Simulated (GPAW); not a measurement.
Ba2ZnN2 (I4/mmm), Zn K edge of atom 3, with 2 N at 1.84 Å (linear, site symmetry 4/mmm). Method: GPAW, LDA, full core hole (charged cell), 20-atom cell with 7.2 Å between holes, 3×3×3 k points, dipole transitions, Gaussian full width 1.67 eV up to 4 eV, rising linearly to 3.5 eV at 25 eV.

```xyz
5
Lattice="-2.0760 2.0760 6.5275 2.0760 -2.0760 6.5275 2.0760 2.0760 -6.5275" Properties=species:S:1:pos:R:3 pbc="T T T"
Ba    0.0000    0.0000    8.5602
Ba    0.0000    0.0000    4.4948
Zn    0.0000    0.0000    0.0000
N     0.0000    0.0000   11.2129
N     0.0000    0.0000    1.8421
```

Energy from the lowest empty level; a common scale on which the isotropic spectrum has a mean of 1 over the first 20 eV.

| E (eV) | curve 1 | curve 2 |
| --- | --- | --- |
| -2.0 | 0.00 | 0.00 |
| -1.5 | 0.00 | 0.03 |
| -1.0 | 0.00 | 0.13 |
| -0.5 | 0.00 | 0.42 |
| 0.0 | 0.01 | 0.86 |
| 0.5 | 0.02 | 1.22 |
| 1.0 | 0.03 | 1.26 |
| 1.5 | 0.04 | 1.05 |
| 2.0 | 0.05 | 0.82 |
| 2.5 | 0.07 | 0.68 |
| 3.0 | 0.09 | 0.65 |
| 3.5 | 0.09 | 0.75 |
| 4.0 | 0.09 | 0.93 |
| 4.5 | 0.09 | 1.23 |
| 5.0 | 0.11 | 1.64 |
| 5.5 | 0.14 | 2.02 |
| 6.0 | 0.18 | 2.13 |
| 6.5 | 0.23 | 1.85 |
| 7.0 | 0.28 | 1.47 |
| 7.5 | 0.30 | 1.23 |
| 8.0 | 0.28 | 1.11 |
| 8.5 | 0.22 | 1.01 |
| 9.0 | 0.16 | 0.90 |
| 9.5 | 0.15 | 0.82 |
| 10.0 | 0.19 | 0.78 |
| 10.5 | 0.31 | 0.77 |
| 11.0 | 0.52 | 0.77 |
| 11.5 | 0.83 | 0.77 |
| 12.0 | 1.24 | 0.79 |
| 12.5 | 1.71 | 0.82 |
| 13.0 | 2.15 | 0.87 |
| 13.5 | 2.49 | 0.94 |
| 14.0 | 2.64 | 1.00 |
| 14.5 | 2.56 | 1.04 |
| 15.0 | 2.35 | 1.03 |
| 15.5 | 2.10 | 0.98 |
| 16.0 | 1.92 | 0.93 |
| 16.5 | 1.83 | 0.90 |
| 17.0 | 1.80 | 0.89 |
| 17.5 | 1.82 | 0.88 |
| 18.0 | 1.85 | 0.87 |
| 18.5 | 1.87 | 0.85 |
| 19.0 | 1.86 | 0.86 |
| 19.5 | 1.80 | 0.88 |
| 20.0 | 1.68 | 0.91 |
| 20.5 | 1.54 | 0.95 |
| 21.0 | 1.38 | 0.97 |
| 21.5 | 1.26 | 0.98 |
| 22.0 | 1.17 | 0.96 |
| 22.5 | 1.11 | 0.93 |
| 23.0 | 1.09 | 0.87 |
| 23.5 | 1.07 | 0.81 |
| 24.0 | 1.06 | 0.74 |
| 24.5 | 1.02 | 0.69 |
| 25.0 | 0.96 | 0.65 |
| 25.5 | 0.89 | 0.63 |
| 26.0 | 0.82 | 0.62 |
| 26.5 | 0.75 | 0.63 |
| 27.0 | 0.71 | 0.65 |
| 27.5 | 0.69 | 0.69 |
| 28.0 | 0.70 | 0.74 |
| 28.5 | 0.73 | 0.79 |
| 29.0 | 0.78 | 0.86 |
| 29.5 | 0.83 | 0.91 |
| 30.0 | 0.88 | 0.96 |
| 30.5 | 0.92 | 0.98 |
| 31.0 | 0.97 | 1.00 |
| 31.5 | 1.02 | 1.00 |

Question: The curves are for the electric vector along different Cartesian axes of the cell as given, averaged over the symmetry-equivalent atoms. Which is which?

Curve 1: along z (c), main maxima 7.6 eV (0.30), 14.0 eV (2.64) and 18.6 eV (1.87). Curve 2: along x (⊥ c) (the other in-plane axis gives the same curve within 3 %), main maxima 0.8 eV (1.29), 5.8 eV (2.14) and 14.6 eV (1.04). A K edge sees empty p states on the absorber. Each direction probes the empty orbitals that point along it. The script folds with a Gaussian, whereas the core hole's own line is a Lorentzian, so the onset is too steep and the first peak too high. The mesh is coarse (0.32 Å⁻¹ between points), so small maxima may be mesh ripples.

Wall times of the underlying runs (GPAW, LDA, Ba2ZnN2, cutoff 500 eV), all on 4 MPI ranks of Arm Neoverse V2, shared host:

| run | atoms | k-mesh | spectrum's k-mesh | empty bands | core hole | wall time |
| --- | --- | --- | --- | --- | --- | --- |
| SCF | 5 | 8×8×8 | – | – | – | 65 s |
| core-level spectrum | 20 | 3×3×3 | 3×3×3 | 270 | FCH | 9.8 min |

[Banner, clock and machine lines of the logs are left out without a mark of their own.]

[Logs are printed without paths, hosts, clocks, repeated set-up lines and the standing remarks that a program may print on its own settings, such as how far it seeks lower states.]

[Hosts, paths, dates, database ids (printed as entryN), source tags and the programs' standing remarks are cut or masked in the printed files.]

[Lists of maxima count a maximum above −3 eV only where it reaches 4 % of the highest in the window and stands out from its surroundings by 2 % of it (1.5 % where it reaches 55 %); shoulders and weaker maxima are passed over, and of the rest the first, up to two pre-edge ones and the few strongest are named.]
